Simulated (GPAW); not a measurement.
# CaSe: optical spectrum from first principles

Wanted: where CaSe starts to absorb, how strongly, and its refractive index. The cell comes from an older database entry, whose edges can differ from later determinations, mostly by under a per cent.

Method: DFT, PBE, plane-wave PAW (GPAW data sets), scalar-relativistic, RPA, optical limit, in GPAW 26.7.0.

The database entry behind the starting cell differs from later determinations by our own check (0.1 to 0.3 % short, probably kX units), so it need not match the best structure at ambient conditions.

## 1. The starting structure

It takes space group Fm-3m (No. 225, cubic). Conventional cell: a = 5.912 Å, b = 5.912 Å, c = 5.912 Å, α = 90.00°, β = 90.00°, γ = 90.00°. Nearest to Se lie 6 Ca at 2.96 Å. Ca has 6 Se at 2.96 Å nearest. Farther neighbours and most contacts between anions are not listed.

## 2. Ground state

The self-consistent density comes first; it also tells whether there is a gap, which decides the occupations and the need for a Drude term.

This step: DFT, PBE, plane-wave PAW (GPAW data sets), scalar-relativistic, ground state (GPAW 26.7.0).

gs.py

```python
from ase import Atoms
from ase.dft.bandgap import bandgap
from gpaw import GPAW, PW, FermiDirac

atoms = Atoms(['Se', 'Ca'],
              cell=[[0.000000000000, 2.956000000000, 2.956000000000],
                    [2.956000000000, 0.000000000000, 2.956000000000],
                    [2.956000000000, 2.956000000000, 0.000000000000]],
              scaled_positions=[[0.500000000000, 0.500000000000, 0.500000000000],
                                [0.000000000000, 0.000000000000, 0.000000000000]],
              pbc=[True, True, True])
atoms.calc = GPAW(mode=PW(500), xc='PBE', kpts={'size': (7, 7, 7), 'gamma': True},
                  occupations=FermiDirac(0.05), maxiter=150, txt='gs.txt')
print('energy (eV)', atoms.get_potential_energy())
print('Fermi level (eV)', atoms.calc.get_fermi_level())
print('valence electrons', atoms.calc.get_number_of_electrons())
print('gap (eV)', bandgap(atoms.calc, output=None)[0])
print('direct gap (eV)', bandgap(atoms.calc, direct=True, output=None)[0])
atoms.calc.write('gs.gpw')
```

Started as:

```
> OMP_NUM_THREADS=1 python gs.py
```

Numbers of over 12 decimals in the logs are rounded to 6 here.

Output:

```text
__  _  _
 | _ |_)|_||  |
 |__||  | ||/\| - 26.7.0

Versions:
  Python: 3.12.14
  ASE:    3.29.0
  Numpy:  2.5.5
  Scipy:  1.18.1
  Libxc:  7.0.0

Input parameters:
  mode=PW(ecut=500.0),
  kpts=MonkhorstPack(size=(7, 7, 7), gamma=True),
  maxiter=150,
  occupations=Occupations(name='fermi-dirac', width=0.05, fixmagmom=False),
  xc=XC(name='PBE')

Diagonalizing LCAO Hamiltonian
Converting LCAO to pw mode

                Se

       Ca

Atoms  # Å, Bohr magnetons
|   | symbol |        x |        y |        z |    initial magnetic moments |
| 0 |     Se | 2.956000 | 2.956000 | 2.956000 | ( 0.0000,  0.0000,  0.0000) |
| 1 |     Ca | 0.000000 | 0.000000 | 0.000000 | ( 0.0000,  0.0000,  0.0000) |

Unit cell  # Å
| periodic |        x |        y |        z |  lengths |    angles |
|      yes | 0.000000 | 2.956000 | 2.956000 | 4.180415 | 60.000000 |
|      yes | 2.956000 | 0.000000 | 2.956000 | 4.180415 | 60.000000 |
|      yes | 2.956000 | 2.956000 | 0.000000 | 4.180415 | 60.000000 |

Number of symmetries: 48
Symmetry operations  # r_c * U_cc + t_c -> r_c
|    | kind |            matrix            |
|  0 |  σ   |  1, 0, 0,  1, 0,-1,  1,-1, 0 |
|  1 |  C2  |  1, 0, 0,  1,-1, 0,  1, 0,-1 |
|  2 |  E   |  1, 0, 0,  0, 1, 0,  0, 0, 1 |
|  3 |  σ   |  1, 0, 0,  0, 0, 1,  0, 1, 0 |
|  4 |  C4  |  1, 0,-1,  1, 0, 0,  1,-1, 0 |
|  5 |  S6  |  1, 0,-1,  1,-1, 0,  1, 0, 0 |
|  6 |  σ   |  1, 0,-1,  0, 1,-1,  0, 0,-1 |
|  7 |  C3  |  1, 0,-1,  0, 0,-1,  0, 1,-1 |
|  8 |  S6  |  1,-1, 0,  1, 0, 0,  1, 0,-1 |
|  9 |  C4  |  1,-1, 0,  1, 0,-1,  1, 0, 0 |
| 10 |  C3  |  1,-1, 0,  0,-1, 1,  0,-1, 0 |
| 11 |  σ   |  1,-1, 0,  0,-1, 0,  0,-1, 1 |
| 12 |  σ   |  0, 1, 0,  1, 0, 0,  0, 0, 1 |
| 13 |  C4  |  0, 1, 0,  0, 1,-1, -1, 1, 0 |
| 14 |  C3  |  0, 1, 0,  0, 0, 1,  1, 0, 0 |
| 15 |  S6  |  0, 1, 0, -1, 1, 0,  0, 1,-1 |
| 16 |  C2  |  0, 1,-1,  1, 0,-1,  0, 0,-1 |
| 17 |  σ   |  0, 1,-1,  0, 1, 0, -1, 1, 0 |
| 18 |  S4  |  0, 1,-1,  0, 0,-1,  1, 0,-1 |
| 19 |  C4  |  0, 1,-1, -1, 1, 0,  0, 1, 0 |
| 20 |  C3  |  0, 0, 1,  1, 0, 0,  0, 1, 0 |
| 21 |  σ   |  0, 0, 1,  0, 1, 0,  1, 0, 0 |
| 22 |  S6  |  0, 0, 1,  0,-1, 1, -1, 0, 1 |
| 23 |  C4  |  0, 0, 1, -1, 0, 1,  0,-1, 1 |
| 24 |  S4  |  0, 0,-1,  1, 0,-1,  0, 1,-1 |
| 25 |  C3  |  0, 0,-1,  0, 1,-1,  1, 0,-1 |
| 26 |  C2  |  0, 0,-1,  0,-1, 0, -1, 0, 0 |
| 27 |  S6  |  0, 0,-1, -1, 0, 0,  0,-1, 0 |
| 28 |  S4  |  0,-1, 1,  1,-1, 0,  0,-1, 0 |
| 29 |  C4  |  0,-1, 1,  0, 0, 1, -1, 0, 1 |
| 30 |  C2  |  0,-1, 1,  0,-1, 0,  1,-1, 0 |
| 31 |  σ   |  0,-1, 1, -1, 0, 1,  0, 0, 1 |
| 32 |  C3  |  0,-1, 0,  1,-1, 0,  0,-1, 1 |
| 33 |  S6  |  0,-1, 0,  0, 0,-1, -1, 0, 0 |
| 34 |  S4  |  0,-1, 0,  0,-1, 1,  1,-1, 0 |
| 35 |  C2  |  0,-1, 0, -1, 0, 0,  0, 0,-1 |
| 36 |  C2  | -1, 1, 0,  0, 1, 0,  0, 1,-1 |
| 37 |  S6  | -1, 1, 0,  0, 1,-1,  0, 1, 0 |
| 38 |  S4  | -1, 1, 0, -1, 0, 1, -1, 0, 0 |
| 39 |  C3  | -1, 1, 0, -1, 0, 0, -1, 0, 1 |
| 40 |  S6  | -1, 0, 1,  0, 0, 1,  0,-1, 1 |
| 41 |  C2  | -1, 0, 1,  0,-1, 1,  0, 0, 1 |
| 42 |  C3  | -1, 0, 1, -1, 1, 0, -1, 0, 0 |
| 43 |  S4  | -1, 0, 1, -1, 0, 0, -1, 1, 0 |
| 44 |  C2  | -1, 0, 0,  0, 0,-1,  0,-1, 0 |
| 45 |  i   | -1, 0, 0,  0,-1, 0,  0, 0,-1 |
| 46 |  σ   | -1, 0, 0, -1, 1, 0, -1, 0, 1 |
| 47 |  C2  | -1, 0, 0, -1, 0, 1, -1, 1, 0 |

BZ-sampling:
  Number of BZ points: 343
  Number of IBZ points: 20

  Monkhorst-Pack size: [7, 7, 7]
  Monkhorst-Pack shift: [0, 0, 0]

K-points  # in reciprocal-cell coordinates
|     |                                coordinates |     weight |
|   0 | (  0.00000000,   0.00000000,   0.00000000) | 0.00291545 |
|   1 | (  0.14285714,   0.14285714,   0.00000000) | 0.01749271 |
|   2 | (  0.14285714,   0.14285714,   0.14285714) | 0.02332362 |
|   3 | (  0.28571429,   0.14285714,   0.14285714) | 0.03498542 |
|   4 | (  0.28571429,   0.28571429,   0.00000000) | 0.01749271 |
|   5 | (  0.28571429,   0.28571429,   0.14285714) | 0.06997085 |
|   6 | (  0.28571429,   0.28571429,   0.28571429) | 0.02332362 |
|   7 | (  0.42857143,  -0.28571429,  -0.28571429) | 0.03498542 |
|   8 | (  0.42857143,   0.28571429,  -0.42857143) | 0.13994169 |
|   9 | (  0.42857143,   0.28571429,  -0.28571429) | 0.06997085 |
| ... |                                            |            |
|  19 | (  0.42857143,   0.42857143,   0.42857143) | 0.02332362 |

Plane wave coefficients: 1363
Cutoff: 500.0 eV

Spin-components: 1 (collinear spins)
Bands:           9
Projectors:      10
Spin-degeneracy: 2
Datatype:        complex128

Parallelization:
  kpt:    1
  domain: 1
  band:   1

Density:
  Valence electrons: 16.0
  Components: 1
  Grid points: [24 24 24]
  Charge: 0.0  # |e|

Potential:
  Grid points: [24 24 24]

species:
  Se:
    name:    Selenium
    id:
    Z:       34.0
    valence: 6
    core:    28
    charge:  0.0  # [|e|]
    compensation charges:
      type: gauss
      rc: 0.27  # [Å]
      lmax: 2
    cutoffs:
      filter: 1.77  # [Å]
      core: 2.67  # [Å]
    projectors
    | kind |    occ | energy [eV] | rcut [Å] |
    |   4s |  2.000 |     -17.277 |    0.847 |
    |   4p |  4.000 |      -6.512 |    1.005 |
    |    s |        |       9.935 |    0.847 |
    |    p |        |      20.699 |    1.005 |
    |    d |        |       0.000 |    0.847 |

    Using partial waves for Se as LCAO basis

  Ca:
    name:    Calcium
    id:
    Z:       20.0
    valence: 10
    core:    10
    charge:  0.0  # [|e|]
    compensation charges:
      type: gauss
      rc: 0.37  # [Å]
      lmax: 2
    cutoffs:
      filter: 2.10  # [Å]
      core: 1.17  # [Å]
    projectors
    | kind |    occ | energy [eV] | rcut [Å] |
    |   3s |  2.000 |     -47.086 |    1.175 |
    |   4s |  2.000 |      -3.766 |    1.175 |
    |   3p |  6.000 |     -28.008 |    1.154 |
    |    p |        |      -0.797 |    1.154 |
    |    d |        |       0.000 |    0.937 |

    Using partial waves for Ca as LCAO basis

Reference energy: -84614.401363  # eV

eigensolver:
  PPCG
  Converge bands: occupied
  niter=2

density mixing:
  MSR1-Mixer
  Pratt-step length: 0.05
  Maximum mixing coefficient: 0.75
  Old densities: 10
  SVD Regularization: 0.005
  Good broyden scale: 1.0
  Trust region scale: 1.0
  Backstep threshold: 4.0
  History deletion threshold: 6.0
  Fourier metric: weight=20.0, sigma=0.015

occupation numbers:
  Fermi-Dirac:
    width: 0.0500  # eV

poisson solver:
  ecut: 4000.0  # eV

xc functional:
  name: PBE with 2 nearest neighbor stencil

convergence criteria:
- Maximum [total energy] change in last 3 cyles: 0.0005 eV / valence electron
- Maximum integral of absolute [dens]ity change: 0.0001 electrons / valence electron
- Maximum integral of absolute [eigenst]ate change: 4e-08 eV^2 / valence electron
maximum number of iterations: 150

SCF iterations
|iter     |      energy | eigst |  dens |
|iter:   1||   -9.526458 | +0.15 |       |
|iter:   2||   -9.584111 | -1.26 | -1.20 |
|iter:   3||   -9.644033 | -1.36 | -1.23 |
|iter:   4||   -9.555677 | -2.17 | -1.40 |
|iter:   5||   -9.560724 | -3.13 | -1.76 |
|iter:   6||   -9.561835c| -4.26 | -2.26 |
|iter:   7||   -9.561853c| -5.05 | -3.20 |
|iter:   8||   -9.561859c| -6.38 | -3.53 |
|iter:   9||   -9.561859c| -7.49c| -4.38c|

Converged in 9 steps
SCF loop duration: 5.467 s (0.607 s/step)
Energy contributions relative to reference atoms: (reference = -84614.401363)

Energy contributions:
  Kinetic:          13.437362
  Coulomb:         -10.949869
  Zero:             -0.590155
  External:          0.000000
  Xc:              -11.459196
  Entropy:          -0.000000
  Spinorbit:         0.000000
  ----------------------------
  Free energy:      -9.561859
  Extrapolated:     -9.561859

dipole moment: (-19.514988, -19.514988, -19.514988)  # |e|*Ang

Fermi level: 5.837
Eigenvalues  # (at kpt = [0.000, 0.000, 0.000])
| band index |      eig [eV] | occ [0-2] |
|          0 |       -35.246 |     2.000 |
|          1 |       -16.267 |     2.000 |
|          2 |       -16.267 |     2.000 |
|          3 |       -16.267 |     2.000 |
|          4 |        -7.288 |     2.000 |
|          5 |         4.500 |     2.000 |
|          6 |         4.500 |     2.000 |
|          7 |         4.500 |     2.000 |
|          8 |         7.863 |     0.000 |

Gap: 2.548 eV
Transition (v -> c):
  (s=0, k=0, n=7, [0.00, 0.00, 0.00]) -> (s=0, k=15, n=8, [0.43, 0.43, -0.14])
Direct/indirect transitions are different
Direct gap: 3.363 eV
Transition at: (s=0, k=0, n=7, [0.00, 0.00, 0.00])

--- standard output ---
energy (eV) -9.561859
Fermi level (eV) 5.836919
valence electrons 16.0
gap (eV) 2.548442
direct gap (eV) 3.363335
```

It took 7.1 s on 1 thread of Arm Neoverse V1, shared host; peak memory 0.14 GiB.

This step gave:

```
energy                 : -9.562 eV
Fermi energy           : 5.837 eV
gap on the k-mesh      : 2.548 eV
direct gap on the mesh : 3.363 eV
electrons              : 16
```

There is a gap, 2.55 eV on this mesh (points off the mesh can give less), so no carriers' term is needed.

## 3. Bands for the response

The response needs many more empty bands than the density does.

This step: DFT, PBE, plane-wave PAW (GPAW data sets), scalar-relativistic, bands at fixed density (GPAW 26.7.0).

nscf.py

```python
from ase.dft.bandgap import bandgap
from gpaw import GPAW, FermiDirac

calc = GPAW('gs.gpw').fixed_density(kpts={'size': (10, 10, 10), 'gamma': True}, nbands=53, convergence={'bands': 47},
                                    occupations=FermiDirac(0.001), txt='nscf.txt')
print('gap (eV)', bandgap(calc, output=None)[0])
print('direct gap (eV)', bandgap(calc, direct=True, output=None)[0])
print('top band over the Fermi level (eV)', min(calc.get_eigenvalues(kpt=k)[46] for k in range(len(calc.get_ibz_k_points()))) - calc.get_fermi_level())
calc.write('full.gpw', mode='all')
```

Started as:

```
> OMP_NUM_THREADS=1 python nscf.py
```

Output:

```text
Diagonalizing LCAO Hamiltonian
Converting LCAO to pw mode
convergence criteria:
- Maximum integral of absolute [eigenst]ate change: 4e-08 eV^2 / valence electron
maximum number of iterations: 150

SCF iterations
|iter     |      energy | eigst |  dens |
|iter:   1||             | +3.93 |       |
|iter:   2||             | +2.57 |       |
|iter:   3||             | +1.44 |       |
|iter:   4||             | +0.06 |       |
|iter:   5||             | -1.07 |       |
|iter:   6||             | -2.20 |       |
|iter:   7||             | -3.02 |       |
|iter:   8||             | -4.05 |       |
|iter:   9||             | -4.80 |       |
|iter:  10||             | -5.75 |       |
|iter:  11||             | -6.38 |       |
|iter:  12||             | -7.04 |       |
|iter:  13||             | -7.56c|       |
SCF steps: 13
  __  _  _
 | _ |_)|_||  |
 |__||  | ||/\| - 26.7.0

Versions:
  Python: 3.12.14
  ASE:    3.29.0
  Numpy:  2.5.5
  Scipy:  1.18.1
  Libxc:  7.0.0

Input parameters:
  mode=PW(ecut=500.0),
  convergence={'bands': 47},
  gpts=array([24, 24, 24]),
  kpts=MonkhorstPack(size=(10, 10, 10), gamma=True),
  maxiter=150,
  nbands=53,
  occupations=Occupations(name='fermi-dirac', width=0.001, fixmagmom=False),
  parallel={},
  xc=XC(name='PBE')

--- standard output ---
gap (eV) 2.044872
direct gap (eV) 2.981639
top band over the Fermi level (eV) 37.272202
```

The job ended after 89 s (1 thread; peak memory 0.21 GiB).

Read-outs, printed or worked out from the files:

```
gap on the k-mesh      : 2.045 eV
direct gap on the mesh : 2.982 eV
```

(Part 1 of 2 ends here.)

[Machine, clock and banner lines and Python warnings are left out of the logs.]

[Logs are printed without paths, hosts, clocks, repeated set-up lines and the standing remarks that a program may print on its own settings, such as how far it seeks lower states.]

[Hosts, paths, dates, database ids (printed as entryN), source tags and the programs' standing remarks are cut or masked in the printed files.]
